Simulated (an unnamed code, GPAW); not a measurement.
# Co3HgP (model structure): what the settings do to the optical spectrum

Settings are changed, step by step, from a base run on Co3HgP (model structure). The structure is a model built here, which may or may not match a known phase. It was built so: All Cd replaced by Hg and N replaced by P in the Pm-3m structure of CdCo3N. The cell is first relaxed with the unnamed code.

Method: DFT, revPBE, plane-wave PAW (GPAW data sets), scalar-relativistic, RPA, optical limit, in GPAW 26.7.0.

Most raw output is cut from this account.

## 1. Starting point

The structure is cubic, space group Pm-3m (No. 221). Conventional cell: a = 3.982 Å, b = 3.982 Å, c = 3.982 Å, α = 90.00°, β = 90.00°, γ = 90.00°. Nearest to Hg lie 12 Co at 2.82 Å. Nearest to Co lie 2 P at 1.99 Å and 8 Co at 2.82 Å and 4 Hg at 2.82 Å. Nearest to P lie 6 Co at 1.99 Å. All Cd replaced by Hg and N replaced by P in the Pm-3m structure of CdCo3N. Farther neighbours are not listed.

Coordinates:

```cif
data_structure
_symmetry_space_group_name_H-M 'P 1'
_symmetry_Int_Tables_number 1
_cell_length_a 3.9818
_cell_length_b 3.9818
_cell_length_c 3.9818
_cell_angle_alpha 90.000
_cell_angle_beta 90.000
_cell_angle_gamma 90.000
_cell_volume 63.13
loop_
_atom_site_label
_atom_site_type_symbol
_atom_site_fract_x
_atom_site_fract_y
_atom_site_fract_z
_atom_site_occupancy
Hg1 Hg 0.00000 0.00000 0.00000 1
Co2 Co 0.50000 0.50000 0.00000 1
Co3 Co 0.50000 0.00000 0.50000 1
Co4 Co 0.00000 0.50000 0.50000 1
P5 P 0.50000 0.50000 0.50000 1
```

## 2. Relaxation

Spectra hang on bond lengths, so the cell is first brought to its minimum.

This step: DFT, revPBE, plane-wave PAW, default files, scalar-relativistic, relaxation (unnamed code).

Input file input.yaml:

```yaml
crystal:
  lattice:
    - [3.98184105, 0.0, 0.0]
    - [0.0, 3.98184105, 0.0]
    - [0.0, 0.0, 3.98184105]
  atoms:
    - { symbol: Hg, position: [0.0, 0.0, 0.0] }
    - { symbol: Co, position: [0.5, 0.5, 0.0], spin: 2.0 }
    - { symbol: Co, position: [0.5, 0.0, 0.5], spin: 2.0 }
    - { symbol: Co, position: [0.0, 0.5, 0.5], spin: 2.0 }
    - { symbol: P, position: [0.5, 0.5, 0.5] }
magnetization:
  spin_polarized: true
kpoints:
  mp_grid: { grid: [6, 6, 6] }
scf:
  occupations: { method: fermi_dirac, width: 0.05 }
hamiltonian:
  xc: revpbe
output:
  forces: true
  stress: true
relax:
  f_tol: 0.02
  max_steps: 50
  cell: {}
```

Run with:

```
$ dft run input.yaml --threads 1 --pin off --max-ram 4096MiB --backend cpu --events-out ev --progress --plain --runs-dir out
```

Run time: 54 s. Hardware: 1 thread of Intel Xeon Platinum 8488C (Sapphire Rapids), shared host; peak memory 0.51 GiB.

Relaxation path:

| step | energy less that of the first step (eV) | largest force component (eV/Å) | pressure (GPa) | volume (Å³) |
| --- | --- | --- | --- | --- |
| 1 | 0.0000 | 0.0000 | 29.23 | 63.13 |
| 2 | -0.8341 | 0.0000 | 3.80 | 72.00 |
| 3 | -0.8552 | 0.0000 | 0.85 | 73.54 |
| 4 | -0.8561 | 0.0000 | 0.03 | 74.00 |
| 5* | -0.8780 | 0.0000 | 0.72 | 74.00 |
| 6 | -0.8788 | 0.0000 | 0.08 | 74.41 |
| 7 | -0.8788 | 0.0000 | 0.00 | 74.46 |
| 8* | -0.8790 | 0.0000 | 0.00 | 74.46 |

Relaxation steps marked * repeat the geometry before them on a plane-wave basis chosen anew for their cell, so energy and pressure can jump there.

Forces are held to the 48 operations that the run works with; a distortion that breaks them can't arise in this run.

| conventional cell, symmetrised | before | after | change |
| --- | --- | --- | --- |
| a (Å) | 3.982 | 4.207 | +5.7 % |
| b (Å) | 3.982 | 4.207 | +5.7 % |
| c (Å) | 3.982 | 4.207 | +5.7 % |
| volume (Å³/atom) | 12.63 | 14.89 | +17.9 % |

Final coordinates:

```xyz
5
Lattice="4.2070 0.0000 0.0000 0.0000 4.2070 0.0000 0.0000 0.0000 4.2070" Properties=species:S:1:pos:R:3 pbc="T T T"
Hg    0.0000    0.0000    0.0000
Co    2.1035    2.1035    0.0000
Co    2.1035    0.0000    2.1035
Co    0.0000    2.1035    2.1035
P     2.1035    2.1035    2.1035
```

The relaxation ends with a pressure of 0.00 GPa.

## 3. Ground state

First the ground state: is it a metal or has it a gap?

This step: DFT, revPBE, plane-wave PAW (GPAW data sets), scalar-relativistic, ground state (GPAW 26.7.0).

Input file gs.py:

```python
from ase import Atoms
from ase.dft.bandgap import bandgap
from gpaw import GPAW, PW, FermiDirac

atoms = Atoms(['Hg', 'Co', 'Co', 'Co', 'P'],
              cell=[[4.207003076500, 0.000000000000, 0.000000000000],
                    [0.000000000000, 4.207003076500, 0.000000000000],
                    [0.000000000000, 0.000000000000, 4.207003076500]],
              scaled_positions=[[0.000000000000, 0.000000000000, 1.000000000000],
                                [0.500000000000, 0.500000000000, 1.000000000000],
                                [0.500000000000, 1.000000000000, 0.500000000000],
                                [0.000000000000, 0.500000000000, 0.500000000000],
                                [0.500000000000, 0.500000000000, 0.500000000000]],
              pbc=[True, True, True])
atoms.set_initial_magnetic_moments([0.0, 2.0, 2.0, 2.0, 0.0])
atoms.calc = GPAW(mode=PW(400), xc='revPBE', kpts={'size': (5, 5, 5), 'gamma': True},
                  occupations=FermiDirac(0.05), maxiter=150, txt='gs.txt')
print('energy (eV)', atoms.get_potential_energy())
print('Fermi level (eV)', atoms.calc.get_fermi_level())
print('valence electrons', atoms.calc.get_number_of_electrons())
print('gap (eV)', bandgap(atoms.calc, output=None)[0])
print('direct gap (eV)', bandgap(atoms.calc, direct=True, output=None)[0])
print('moments', atoms.get_magnetic_moments().round(3).tolist())
atoms.calc.write('gs.gpw')
```

Run with:

```
$ OMP_NUM_THREADS=1 python gs.py
```

Read-outs, printed or worked out from the files:

| Item | Value |
| --- | --- |
| energy | -27.07 eV |
| Fermi energy | 8.484 eV |
| electrons | 50 |
| site moments | -0.035, 0.934, 0.934, 0.934, -0.02 μB |

There are states at the Fermi level within the smearing, so the occupations stay smeared and the carriers get a Drude term.

## 4. Bands for the response

At the fixed density, many empty bands are solved on the mesh of the response, since the spectrum sums over them.

This step: DFT, revPBE, plane-wave PAW (GPAW data sets), scalar-relativistic, bands at fixed density (GPAW 26.7.0).

Input file nscf.py:

```python
from ase.dft.bandgap import bandgap
from gpaw import GPAW, FermiDirac

calc = GPAW('gs.gpw').fixed_density(kpts={'size': (8, 8, 8), 'gamma': True}, nbands=57, convergence={'bands': 51},
                                    occupations=FermiDirac(0.05), txt='nscf.txt')
print('gap (eV)', bandgap(calc, output=None)[0])
print('direct gap (eV)', bandgap(calc, direct=True, output=None)[0])
print('top band over the Fermi level (eV)', min(calc.get_eigenvalues(kpt=k)[50] for k in range(len(calc.get_ibz_k_points()))) - calc.get_fermi_level())
calc.write('full.gpw', mode='all')
```

Run with:

```
$ OMP_NUM_THREADS=1 python nscf.py
```

## 5. Dielectric function, RPA

Local fields let the induced charge screen the field inside the cell, which as a rule lowers ε, most along directions where the density is uneven.

This step: DFT, revPBE, plane-wave PAW (GPAW data sets), scalar-relativistic, RPA, optical limit (GPAW 26.7.0).

Input file df.py:

```python
from gpaw.response.df import DielectricFunction

df = DielectricFunction('full.gpw', frequencies={'type': 'nonlinear', 'domega0': 0.03, 'omega2': 8},
                        ecut=50,
                        eta=0.05,
                        nbands=51,
                        rate=0.2,
                        txt='df.txt')
for direction in ['x']:
    df.get_dielectric_function(xc='RPA', direction=direction, filename=f'df_{direction}.csv')
```

Run with:

```
$ OMP_NUM_THREADS=1 python df.py
```

Sum at mesh points, not converged in k. Table of Im ε, E ∥ x by photon energy; read off at these points:

photon energy (eV), Im ε, E ∥ x and a bar:
```
     0.75       53.7 ##############################
     1.00       23.3 #############
     1.50       15.9 #########
     2.00       12.3 #######
     2.50       11.6 ######
     3.00       12.6 #######
     3.43       15.4 ########
     3.50       14.3 ########
     4.00       10.3 ######
     4.50        7.8 ####
     5.00        5.9 ###
     5.50        7.7 ####
     6.00        5.2 ###
     6.50        4.6 ##
     7.00        6.0 ###
     7.50        4.5 ##
     8.00        3.7 ##
     8.50        4.2 ##
     9.00        2.7 #
     9.50        2.3 #
    10.00        1.7 #
    10.50        1.5 #
    11.00        1.5 #
    11.50        2.0 #
    12.00        1.5 #
    12.50        1.2 
    13.00        1.1 
    13.50        1.1 
    14.00        0.9 
    14.50        0.9 
    15.00        1.0 
    15.50        1.0 
    16.00        1.0 
    16.50        1.0 
    17.00        0.9 
    17.50        0.9 
    18.00        0.8 
    18.50        0.6 
    19.00        0.6 
    19.50        0.5 
    20.00        0.5 
    20.50        0.5
```

## 6. Tetrahedron sum

Tetrahedron integration interpolates energies linearly between mesh points.

Edit df.py of step 5 so:

```diff
@@ -6,2 +6,3 @@
                         nbands=51,
+                        integrationmode='tetrahedron integration',
                         rate=0.2,
```

Run with:

```
$ OMP_NUM_THREADS=1 python df.py
```

The tetrahedron sum gives smoother curves; where it departs from the point sum, at least one of the two isn't converged on this mesh.

The runs together. The Im ε by photon energy; read off at these points:

| photon energy (eV) | base run | tetrahedron sum |
| --- | --- | --- |
| 0.7 | 50.8 | 53.7 |
| 1.0 | 23.3 | 22.0 |
| 2.0 | 12.3 | 11.8 |
| 3.0 | 12.6 | 12.3 |
| 3.4 | 15.1 | 15.5 |
| 4.0 | 10.3 | 11.0 |
| 5.0 | 5.85 | 6.73 |
| 6.0 | 5.17 | 6.21 |
| 7.0 | 5.95 | 4.66 |
| 8.0 | 3.70 | 4.01 |
| 9.0 | 2.73 | 2.97 |
| 10.0 | 1.69 | 1.98 |
| 11.0 | 1.49 | 1.50 |
| 12.0 | 1.50 | 1.66 |
| 13.0 | 1.09 | 1.12 |
| 14.0 | 0.877 | 0.915 |
| 15.0 | 1.00 | 0.976 |
| 16.0 | 0.999 | 0.968 |
| 17.0 | 0.900 | 0.957 |
| 18.0 | 0.760 | 0.763 |
| 19.0 | 0.592 | 0.576 |
| 20.0 | 0.503 | 0.548 |

## 7. A changed input

In this try the input is made faulty on purpose, to show what that does.

Input file df.py:

```python
from gpaw.response.df import DielectricFunction

df = DielectricFunction('full.gpw', frequencies={'type': 'nonlinear', 'domega0': 0.03, 'omega2': 8},
                        ecut=1,
                        eta=0.05,
                        nbands=51,
                        rate=0.2,
                        txt='df.txt')
for direction in ['x']:
    df.get_dielectric_function(xc='RPA', direction=direction, filename=f'df_{direction}.csv')
```

Run with:

```
$ OMP_NUM_THREADS=1 python df.py
```

The run finished. A setting was moved off its sound value on purpose, so it serves as a test and not as the result.

The fault put into the input: a local-field cutoff so low that hardly any G vector is left.

The base run's input doesn't have this fault.

The runs together. Im ε against photon energy; read off at these points:

| photon energy (eV) | sound run | this run |
| --- | --- | --- |
| 0.7 | 50.8 | 51.0 |
| 1.0 | 23.3 | 23.5 |
| 2.0 | 12.3 | 12.4 |
| 3.0 | 12.6 | 12.9 |
| 3.4 | 15.1 | 14.8 |
| 4.0 | 10.3 | 9.55 |
| 5.0 | 5.85 | 5.84 |
| 6.0 | 5.17 | 4.93 |
| 7.0 | 5.95 | 5.68 |
| 8.0 | 3.70 | 4.01 |
| 9.0 | 2.73 | 2.98 |
| 10.0 | 1.69 | 1.89 |
| 11.0 | 1.49 | 1.72 |
| 12.0 | 1.50 | 1.54 |
| 13.0 | 1.09 | 1.20 |
| 14.0 | 0.877 | 0.958 |
| 15.0 | 1.00 | 1.15 |
| 16.0 | 0.999 | 1.19 |
| 17.0 | 0.900 | 1.05 |
| 18.0 | 0.760 | 0.779 |
| 19.0 | 0.592 | 0.551 |
| 20.0 | 0.503 | 0.449 |

## 8. Local-field cutoff, 15 eV

Local fields come from the short-wavelength part of the response; the cutoff sets how many plane waves describe it.

Edit df.py of step 7 so:

```diff
@@ -3,3 +3,3 @@
 df = DielectricFunction('full.gpw', frequencies={'type': 'nonlinear', 'domega0': 0.03, 'omega2': 8},
-                        ecut=1,
+                        ecut=15,
                         eta=0.05,
```

Run with:

```
$ OMP_NUM_THREADS=1 python df.py
```

The local-field cutoff is low, so local fields may not be converged.

The runs together. Table of Im ε by photon energy; read off at these points:

| photon energy (eV) | base run | local-field cutoff, 15 eV |
| --- | --- | --- |
| 0.75 | 53.7 | 53.9 |
| 1.00 | 23.3 | 23.4 |
| 1.50 | 15.9 | 16.0 |
| 2.00 | 12.3 | 12.4 |
| 2.50 | 11.6 | 11.9 |
| 3.00 | 12.6 | 12.9 |
| 3.43 | 15.4 | 15.1 |
| 3.50 | 14.3 | 13.6 |
| 4.00 | 10.3 | 9.54 |
| 4.50 | 7.83 | 7.42 |
| 5.00 | 5.85 | 5.82 |
| 5.50 | 7.74 | 7.68 |
| 6.00 | 5.17 | 5.00 |
| 6.50 | 4.64 | 4.57 |
| 7.00 | 5.95 | 5.78 |
| 7.50 | 4.54 | 4.77 |
| 8.00 | 3.70 | 3.98 |
| 8.50 | 4.16 | 4.55 |
| 9.00 | 2.73 | 2.93 |
| 9.50 | 2.27 | 2.32 |
| 10.00 | 1.69 | 1.90 |
| 10.50 | 1.51 | 1.62 |
| 11.00 | 1.49 | 1.71 |
| 11.50 | 1.95 | 2.12 |
| 12.00 | 1.50 | 1.60 |
| 12.50 | 1.19 | 1.26 |
| 13.00 | 1.09 | 1.12 |
| 13.50 | 1.08 | 1.12 |
| 14.00 | 0.877 | 0.920 |
| 14.50 | 0.863 | 0.923 |
| 15.00 | 1.00 | 1.09 |
| 15.50 | 0.973 | 1.05 |
| 16.00 | 0.999 | 1.08 |
| 16.50 | 0.968 | 1.05 |
| 17.00 | 0.900 | 0.982 |
| 17.50 | 0.860 | 0.970 |
| 18.00 | 0.760 | 0.829 |
| 18.50 | 0.649 | 0.663 |
| 19.00 | 0.592 | 0.630 |
| 19.50 | 0.507 | 0.554 |
| 20.00 | 0.503 | 0.506 |
| 20.50 | 0.518 | 0.532 |

## 9. Carrier damping, 0.4 eV

The Drude term's damping is changed.

Input file df.py:

```python
from gpaw.response.df import DielectricFunction

df = DielectricFunction('full.gpw', frequencies={'type': 'nonlinear', 'domega0': 0.03, 'omega2': 8},
                        ecut=50,
                        eta=0.05,
                        nbands=51,
                        rate=0.4,
                        txt='df.txt')
for direction in ['x']:
    df.get_dielectric_function(xc='RPA', direction=direction, filename=f'df_{direction}.csv')
```

Run with:

```
$ OMP_NUM_THREADS=1 python df.py
```

The runs together. Im ε against photon energy; read off at these points:

| photon energy (eV) | base run | carrier damping, 0.4 eV |
| --- | --- | --- |
| 0.75 | 53.7 | - |
| 1.00 | 23.3 | - |
| 1.31 | 20.1 | 21.2 |
| 1.50 | 15.9 | 16.7 |
| 2.00 | 12.3 | 12.6 |
| 2.50 | 11.6 | 11.8 |
| 3.00 | 12.6 | 12.8 |
| 3.43 | 15.4 | 15.5 |
| 3.50 | 14.3 | 14.4 |
| 4.00 | 10.3 | 10.3 |
| 4.50 | 7.83 | 7.86 |
| 5.00 | 5.85 | 5.88 |
| 5.50 | 7.74 | 7.76 |
| 6.00 | 5.17 | 5.18 |
| 6.50 | 4.64 | 4.65 |
| 7.00 | 5.95 | 5.96 |
| 7.50 | 4.54 | 4.55 |
| 8.00 | 3.70 | 3.70 |
| 8.50 | 4.16 | 4.17 |
| 9.00 | 2.73 | 2.73 |
| 9.50 | 2.27 | 2.27 |
| 10.00 | 1.69 | 1.70 |
| 10.50 | 1.51 | 1.51 |
| 11.00 | 1.49 | 1.49 |
| 11.50 | 1.95 | 1.95 |
| 12.00 | 1.50 | 1.50 |
| 12.50 | 1.19 | 1.19 |
| 13.00 | 1.09 | 1.09 |
| 13.50 | 1.08 | 1.08 |
| 14.00 | 0.877 | 0.878 |
| 14.50 | 0.863 | 0.865 |
| 15.00 | 1.00 | 1.00 |
| 15.50 | 0.973 | 0.974 |
| 16.00 | 0.999 | 0.999 |
| 16.50 | 0.968 | 0.969 |
| 17.00 | 0.900 | 0.901 |
| 17.50 | 0.860 | 0.860 |
| 18.00 | 0.760 | 0.761 |
| 18.50 | 0.649 | 0.649 |
| 19.00 | 0.592 | 0.593 |
| 19.50 | 0.507 | 0.507 |
| 20.00 | 0.503 | 0.504 |
| 20.50 | 0.518 | 0.518 |

The most distinct maxima of the Im ε (base run) lie at 0.75 and 3.43 eV, the highest at 0.748 eV.

## 10. Summary of results

In words: The carriers' damping of 0.2 eV is typed, not computed; it shapes the response at the lowest energies. Spin-orbit coupling is left out although heavy atoms are present. The magnetic state comes from one start and need not be the lowest. The curves end at 21 eV, about where the summed bands run out. The cell grew by 18 % in the relaxation, which can come from the guessed start or, where layers or molecules are weakly bound, from the missing dispersion term; a larger cell lowers ε. In this version of GPAW the matrix elements of the optical limit are incomplete, which can lower ε − 1 by up to a tenth where first-row anions or d states rule, and shift it by more in d metals. GPAW's carrier term has the form −ωp²/(ω + i·rate)², which damps like twice the rate and fails at low energy, so the curves leave the lowest energies out. In the base run the sum runs over mesh points 0.19 Å⁻¹ apart with no interpolation, so peaks are partly noise of the mesh, and the Drude plasma energy, a sum over the Fermi surface, isn't converged.

[Machine, clock and banner lines and Python warnings are left out of the logs.]

[Logs are printed without paths, hosts, clocks, repeated set-up lines and the standing remarks that a program may print on its own settings, such as how far it seeks lower states.]

[Hosts, paths, dates, database ids (printed as entryN), source tags and the programs' standing remarks are cut or masked in the printed files.]
